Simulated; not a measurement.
# Charge state −1 of H_i (6-fold void) in LiTaF6 (R-3), part 2 of 3

Aim: the structure, spin and electronic states of H_i (6-fold void) in LiTaF6 (R-3) with charge −1. The model is a cell of 64 host atoms with 1 H put in.

Plane-wave PAW DFT, PBEsol; relaxation and single points of a defect supercell at fixed charge in a uniform background.

So far: The structure; Relaxing the atoms, PBEsol.

## (3) Single point on the relaxed structure

Level of this step: plane-wave PAW DFT, PBEsol; single point of a charged defect supercell on the structure relaxed with PBEsol.

This run also reports how far each state near the gap is spread.

The input, qm1.point/input.yaml:

```yaml
crystal:
  checkpoint: "../qm1.relax.run"
  host: checkpoint
total_charge: -1
basis:
  ecutwfc: 420
  xc_grid: 2
hamiltonian:
  xc: pbesol
kpoints:
  mp_grid: { grid: [1, 1, 1], shift: [0.25, 0.25, 0.25] }
scf:
  occupations: { method: fixed }
  max_iter: 100
output:
  forces: true
  eigenvalues: true
  charged_corrections:
    epsilon: 2.05
    static_epsilon: 6.02
    defect_position: [0.403011, 0.403011, 0.403011]
  eigenstates: { localisation: true }
  populations: true
  band_densities: [{ bands: [v1, v1] }, { bands: [c1, c1] }]
  write_density: true
  write_potential: true
  volumetric_format: npy
checkpoint:
  read: "../qm1.relax.run"
  write: "../qm1.point.run"
  compress: false
  write_wavefunctions: false
  write_every: 100000
```

Run with:

```
$ dft run input.yaml --threads 4 --pin off --max-ram 6594MiB --backend cpu --events-out ev --progress --plain --runs-dir out
```

Numbers of over 12 decimals in the logs are rounded to 6 here.

What it wrote:

```text
[...]
crystal.checkpoint: the structure is that of <dir>, a `relax` run, at its step 17: its result, under pbesol at a charge of -1 e; 65 atoms read, 0 with a starting moment; crystal.structure_sha256 for this input is
[...]
Crystal: 65 atoms, lattice volume = 974.976 Å³
Basis set: ecut = 420 eV, 19063 PW (Γ), exchange–correlation on 150×150×150 points (8 copies of the dense FFT grid, shifted against one another)
Bands: 298, of which v1, the nominal top of the filled ones, is band 233 counted from 1 (232 counted from 0)
Symmetry: 1 space group operations
[...]
k-points: 1
[...]
Stability of the state it starts from, as read at its close in the unpolarized treatment: not read negative (Ritz values of 1 − χ₀K, real part plus size of imaginary part, from 1.1 to 1.2, by its mixing steps under no symmetry)
[...]
SCF iter   1: F=—  HF=-118581.135001 eV  |F-HF|=—  |Δ(HF+E_count)|=         —  Δρ=1.96e-6  dr2=3.22e-8  ethr=2.19e-11  ⟨swp⟩=3.0  Hψ=483  notcnv=0
[...]
SCF iter   2: F=-118581.135001 eV  HF=-118581.135001 eV  |F-HF|=6.00e-9  |Δ(HF+E_count)|=   4.00e-9  Δρ=7.62e-7  dr2=8.04e-9  ethr=6.91e-12  ⟨swp⟩=8.0  Hψ=1520  notcnv=0
SCF 1 converged in 2 iterations: F = -118581.135001 eV  dr2 = 8.04e-9
[...]
SCF converged after 2 iterations
Free energy (F): -118581.135001 eV
[...]
Internal energy: -118581.135001 eV  (E = F + TS)
E sigma→0 (E₀):  -118581.135001 eV
Fermi energy:    2.640557 eV
[...]
--- Forces (eV/Å), atoms counted from 1 ---
  atom   1  Li     0.00039945    -0.00063930     0.00079659
  atom   2  Ta     0.00450826     0.00495977    -0.01625502
  [... 10 atoms left out ...]
  atom  13  F      0.00162389    -0.01046297    -0.00313996
  atom  14  F      0.00598588    -0.00440885     0.00601918
  atom  15  F     -0.00668764    -0.00473492     0.00405696
  [... 3 atoms left out ...]
  atom  19  F     -0.00860147     0.00169950     0.00008089
  [... 3 atoms left out ...]
  atom  23  F     -0.00600331    -0.00224020     0.00444165
  [... 12 atoms left out ...]
  atom  36  F      0.00477838    -0.00193424    -0.00981873
  [... 1 atom left out ...]
  atom  38  F      0.00776086    -0.00156816     0.00407562
  [... 1 atom left out ...]
  atom  40  F      0.00041899     0.01014868     0.00297832
  [... 17 atoms left out ...]
  atom  58  Ta    -0.00059574     0.01603504    -0.00520684
  [... 6 atoms left out ...]
  atom  65  H      0.00595292     0.00177059    -0.01432534
  max |Σ_I F_I| component: 2.83e-5 eV/Å
--- Charged-cell corrections in eV (Makov–Payne, q = -1.000 e, ε = 2.050 of the electrons, 6.020 with the ions) ---
[...]
E_corr1          = +1.023001  (monopole, q²α_M/2εL)
  F Makov-Payne    = n/a  (the rows are of the electrons' constant alone; dft place-levels tells what screens the charge)
[...]
--- Band table (eV) ---
[...]
--- Löwdin populations: 65 sites ---
  site symbol       q [e]
     0     Li      2.2419
     1     Ta     10.9421
  [... 10 atoms left out ...]
    12      F      7.4871
    13      F      7.4314
    14      F      7.4343
  [... 3 atoms left out ...]
    18      F      7.4872
  [... 3 atoms left out ...]
    22      F      7.4314
  [... 12 atoms left out ...]
    35      F      7.4869
  [... 1 atom left out ...]
    37      F      7.4344
  [... 1 atom left out ...]
    39      F      7.4318
  [... 17 atoms left out ...]
    57     Ta     11.1399
  [... 6 atoms left out ...]
    64      H      1.2274
  spilling = 0.003869 (of n_electrons = 466.000000)
--- Band densities, each state counted as filled ---
  window                                       electrons  max residual (eV)  cut levels
  bands: [v1, v1]                               2.000000             1.3e-9           0
  bands: [c1, c1]                               2.000000             4.8e-5           0
```

Elapsed: 13 s, on 4 threads of Arm Neoverse V2, shared host; peak memory 1.7 GiB.

From eigenstates.tsv, first k-point; energies on the run's zero. The participation number counts the atoms that a state is spread over, of 65; bands count from 0.

```tsv
spin	band	energy (eV)	occupation	participation	largest share on	share
both	227	-0.208	2.00	6.3	F46	0.21
both	228	-0.205	2.00	6.3	F56	0.22
both	229	0.103	2.00	4.5	F46	0.33
both	230	0.110	2.00	4.7	F56	0.34
both	231	0.168	2.00	4.8	F56	0.29
both	232	2.641	2.00	2.8	H65	0.57
both	233	5.257	0.00	9.7	Ta50	0.20
both	234	5.259	0.00	12.5	Ta50	0.17
both	235	5.260	0.00	12.2	Ta26	0.17
both	236	5.317	0.00	14.2	Ta18	0.14
both	237	5.317	0.00	10.2	Ta10	0.18
```

Under PBEsol at one point at (¼, ¼, ¼), the highest filled state is spread over 3 of 65 atoms, and the lowest empty one, 2.62 eV above it, is spread over 10 of 65 atoms.

Valence electrons by atom (Löwdin), nearest atoms first, with the excess over far atoms of the same element, which can also hold differences between inequivalent host sites (the log counts sites from 0):

```tsv
atom	distance from the centre (Å)	electrons	excess
H65	0.65	1.227	-
Ta58	2.42	11.140	0.205
F19	2.61	7.487	0.051
F36	2.61	7.487	0.051
F13	2.62	7.487	0.051
F40	2.78	7.432	-0.004
F14	2.78	7.431	-0.005
F23	2.79	7.431	-0.005
```

Smooth density of the highest filled band in the ac plane at fractional y = 0.403, through the centre, with atoms of F and H within 0.45 Å of it.

Ten steps, logarithmic in the rise over the least value, from '_' (0.00 Å⁻³) to '@' (0.76 Å⁻³), each cell a mean:
```
______________________________________________________________
______________________________________________________________
______________________________________________________________
______________________________________________________________
______________________________________________________________
____________________....______________________________________
____________________::--::..__________________________________
____________________..--==::__________________________________
____________________::----..________::::______________________
________..____________..::......____--++::____________________
__________________..::----::..::--....--::____________________
________________..::==++******--::--..________________________
__________________::==**%%@@%%##==....________________________
__________________..--++%%@@@@%%++::..__....__________________
____________________..--++##%%##++::::++++++--..______________
______________________..::==++++==::::**####++::..____________
________________________....::::::..__--==----::..____________
______________________________..________..____________________
______________________________________________________________
______________________________________________________________
______________________________________________________________
______________________________________________________________
______________________________________________________________
______________________________________________________________
```
Columns run along a (11.1 Å), rows up along c (11.1 Å). Atoms in or near the plane, at fractional coordinates: F at (0.12, 0.37), F at (0.39, 0.12), F at (0.13, 0.11), F at (0.12, 0.86), F at (0.39, 0.66), F at (0.13, 0.61), F at (0.66, 0.36), F at (0.90, 0.11), F at (0.63, 0.11), F at (0.62, 0.87), F at (0.89, 0.62), F at (0.63, 0.60), H at (0.43, 0.43).

Smooth density of the lowest empty band in the ac plane at fractional y = 0.403, through the centre, with atoms of F and H within 0.45 Å of it.

Ten steps, logarithmic in the rise over the least value, from '0' (0.000 Å⁻³) to '9' (0.053 Å⁻³), each cell a mean:
```
1354200000001479961100000000022
1001000000000245642100000000001
0012200000000011146662000000000
0024320000000000025896310000000
0012100000000000001255321000000
0000000000000000000012221100000
0111100000000000000000122220000
0145310000000000000000012453000
0058730000000000000000001367311
1115620000000000000000000024212
4454320000000000000000000002246
9688620000000000000000000000369
9758752000000000000000000000258
6534543100000000000000000000135
1378851000000000000000000000001
0379985200000000000000000000000
0145355321000000000000000000000
0012102222100000000000000000000
0000000123311221000000000000000
0001100002453455200110000000000
2003421001366588623553111120013
6523652112576479963796311234125
8862121101355467873265311112114
5874100000002689842001110000022
```
Columns run along a (11.1 Å), rows up along c (11.1 Å). Atoms in or near the plane, at fractional coordinates: F at (0.12, 0.37), F at (0.39, 0.12), F at (0.13, 0.11), F at (0.12, 0.86), F at (0.39, 0.66), F at (0.13, 0.61), F at (0.66, 0.36), F at (0.90, 0.11), F at (0.63, 0.11), F at (0.62, 0.87), F at (0.89, 0.62), F at (0.63, 0.60), H at (0.43, 0.43).

Electrostatic potential energy in the ac plane at fractional y = 0.403, through the centre, with atoms of F and H within 0.45 Å of it. With pseudopotentials it is smooth inside the atoms' cores, unlike the true potential.

Values in eV, 13 rows by 16 columns, each cell a mean:
```
 -3 -10   2   7   8   8   8   5  -3 -11   1   7   8   8   8   5
  3 -32 -21   6   8   9   9   8   5 -30 -24   6   8   8   8   8
  8  -1 -12   6   9   9   9   9   9   2 -11   5   8   8   8   8
  8   8   7   7   8   3   6   9   9   8   7   7   8   8   7   7
  2 -18  -9   7   8  -9 -22   1   4 -13  -5   7   7 -13 -14   1
-15 -17 -27   3   9   8  -1 -10 -13 -17 -27   4   8   0 -22 -10
-12 -11   2   7   9   9   3  -4 -18 -10   3   8   9   9   7   1
  2 -22  -7   7   8   9   1  -6   3  -6 -14   5   9   9   8   7
  7 -16 -29   4   8   9   9   8   9   2 -31 -17   9   9   9   8
  8   8   5   7   8   8   8   8   9   8   5   3   9   9   8   8
  6   1   5   7   7   0   2   5   6  -1   4   7   7   4   4   5
 -5 -25 -28   4   7 -13 -30  -7  -6 -26 -28   4   8  -9 -28  -7
-19 -12 -11   4   8   7  -2  -6 -18 -12  -9   5   8   7  -3  -7
```
Columns run along a (11.1 Å; values clipped at the 3rd and 97th percentile), rows up along c (11.1 Å). Atoms in or near the plane, at fractional coordinates: F at (0.12, 0.37), F at (0.39, 0.12), F at (0.13, 0.11), F at (0.12, 0.86), F at (0.39, 0.66), F at (0.13, 0.61), F at (0.66, 0.36), F at (0.90, 0.11), F at (0.63, 0.11), F at (0.62, 0.87), F at (0.89, 0.62), F at (0.63, 0.60), H at (0.43, 0.43).

## (4) A variation

The first relaxation is repeated from another random start, with a change in its input.

The input, qm1.try0/input.yaml:

```yaml
crystal:
  lattice:
    - [2.78168807, 1.60600837, 4.54669953]
    - [-2.78168807, 1.60600837, 4.54669953]
    - [0.0, -3.21201669, 4.54669955]
  atoms:
    - { symbol: Li, position: [0.5, 0.5, 0.5] }
    - { symbol: Ta, position: [0.0, 0.0, 0.0] }
    - { symbol: F, position: [0.75164076, 0.24222292, 0.76398312] }
    - { symbol: F, position: [0.24222292, 0.76398312, 0.75164076] }
    - { symbol: F, position: [0.76398312, 0.75164076, 0.24222292] }
    - { symbol: F, position: [0.24835924, 0.75777708, 0.23601688] }
    - { symbol: F, position: [0.75777708, 0.23601688, 0.24835924] }
    - { symbol: F, position: [0.23601688, 0.24835924, 0.75777708] }
  supercell: [2, 2, 2]
  defects:
    - { interstitial: { symbol: H, position: [0.403011, 0.403011, 0.403011] } }
total_charge: -1
basis:
  ecutwfc: 420
  xc_grid: 2
hamiltonian:
  xc: pbesol
kpoints:
  mp_grid: { grid: [1, 1, 1], shift: [0.25, 0.25, 0.25] }
scf:
  occupations: { method: cold, width: 0.1 }
  max_iter: 100
output:
  forces: true
  charged_corrections:
    epsilon: 2.05
    static_epsilon: 6.02
    defect_position: [0.403011, 0.403011, 0.403011]
relax:
  f_tol: 0.02
  max_steps: 40
  random_displacement: { amplitude: 0.05, seed: 3674 }
```

What it wrote:

```text
[...]
Crystal: 65 atoms, lattice volume = 974.976 Å³
Basis set: ecut = 420 eV, 19063 PW (Γ), exchange–correlation on 150×150×150 points (8 copies of the dense FFT grid, shifted against one another)
Bands: 298, of which v1, the nominal top of the filled ones, is band 233 counted from 1 (232 counted from 0)
Symmetry: 1 space group operations
k-points: 1
[...]
SCF iter   1: F=—  HF=-118580.125050 eV  |F-HF|=—  |Δ(HF+E_count)|=         —  Δρ=2.49e-2  dr2=8.51e0  ethr=1.77e-3  ⟨swp⟩=5.0  Hψ=1026  notcnv=0  defer=32
[...]
SCF iter  23: F=-118577.398325 eV  HF=-118577.398326 eV  |F-HF|=1.38e-6  |Δ(HF+E_count)|=   1.72e-6  S|Δr|=    0.00e0  Δρ=9.97e-6  dr2=2.24e-6  ethr=2.15e-9  ⟨swp⟩=3.0  Hψ=806  notcnv=0
SCF 1 converged in 23 iterations: F = -118577.398325 eV  dr2 = 2.24e-6
[...]
relax step   1: F+E_penalty+E_count = -118577.39832483 eV  Δ(F+E_penalty+E_count) = +0.000e0 eV  max|allowed force component| = 3.312e0 eV/Å  Δτ_max = 0.0000 Å  (23 SCF iters, dr2 threshold 1.00e-5 eV, accepted)
[...]
relax step   2: F+E_penalty+E_count = -118578.94237008 eV  Δ(F+E_penalty+E_count) = -1.544e0 eV  max|allowed force component| = 2.665e0 eV/Å  Δτ_max = 0.1949 Å  (13 SCF iters, dr2 threshold 1.00e-4 eV, accepted)
[...]
relax step   5: F+E_penalty+E_count = -118580.72334915 eV  Δ(F+E_penalty+E_count) = -4.392e-1 eV  max|allowed force component| = 1.332e0 eV/Å  Δτ_max = 0.1951 Å  (6 SCF iters, dr2 threshold 1.00e-4 eV, accepted)
[...]
atom  23  F      0.00030579     0.00104786    -0.00074285
  atom  24  F      0.00071627    -0.00296895    -0.00154827
  [... 11 atoms left out ...]
  atom  36  F     -0.01104714    -0.00991238    -0.00807363
  [... 1 atom left out ...]
  atom  38  F     -0.00113500     0.00103486    -0.00074015
  [... 1 atom left out ...]
  atom  40  F     -0.00079665    -0.00089823    -0.00116660
  [... 17 atoms left out ...]
  atom  58  Ta    -0.00428462    -0.00130653     0.01379461
  [... 6 atoms left out ...]
  atom  65  H      0.01175776    -0.00716419     0.00888584
  max |Σ_I F_I| component: 3.35e-5 eV/Å
--- Charged-cell corrections in eV (Makov–Payne, q = -1.000 e, ε = 6.020) ---
[...]
E_corr1          = +0.348364  (monopole, q²α_M/2εL)
[...]
--- Band table (eV) ---
[...]
--- Relaxed structure (14 steps of the walk, 12 accepted, 0 SCFs on fresh bases) ---
  F+E_penalty+E_count = -118581.13507090 eV   max|allowed force component| = 1.928e-2 eV/Å
  atoms:
    - { symbol: Li, position: [0.248941, 0.249986, 0.249049] }
    - { symbol: Ta, position: [-0.002062, -0.000985, -0.001976] }
    [... 10 atoms left out ...]
    - { symbol: F, position: [0.392068, 0.356072, 0.662343] }
    - { symbol: F, position: [0.131936, 0.378141, 0.609122] }
    [... 4 atoms left out ...]
    - { symbol: F, position: [0.355051, 0.662653, 0.392115] }
    [... 3 atoms left out ...]
    - { symbol: F, position: [0.376359, 0.609919, 0.132174] }
    - { symbol: F, position: [0.108578, 0.632545, 0.381248] }
    [... 11 atoms left out ...]
    - { symbol: F, position: [0.662169, 0.392849, 0.355565] }
    [... 1 atom left out ...]
    - { symbol: F, position: [0.629465, 0.380589, 0.110937] }
    [... 1 atom left out ...]
    - { symbol: F, position: [0.610630, 0.131470, 0.378548] }
    [... 17 atoms left out ...]
    - { symbol: Ta, position: [0.491273, 0.492233, 0.491476] }
    [... 6 atoms left out ...]
    - { symbol: H, position: [0.426157, 0.427075, 0.426225] }
[key lines of the parts left out:]
SCF converged after 7 iterations
Free energy (F): -118581.135071 eV
Fermi energy:    4.013545 eV
```

Run time: 2.9 min. Hardware: 4 threads; peak memory 1.8 GiB.

What was changed: wide smearing. The energy stays within 0.1 meV, so this change doesn't matter here.

(Part 2 of 3 ends here.)

[Logs are printed without paths, hosts, clocks, repeated set-up lines and the standing remarks that a program may print on its own settings, such as how far it seeks lower states.]

[Hosts, paths, dates, database ids (printed as entryN), source tags and the programs' standing remarks are cut or masked in the printed files.]

[A defect's name tells the site on which it was built; relaxed atoms can leave that site.]

[For some hosts the program warned that the k-mesh of the response run may be too coarse for force constants and the static dielectric constant; such warnings are not shown here.]
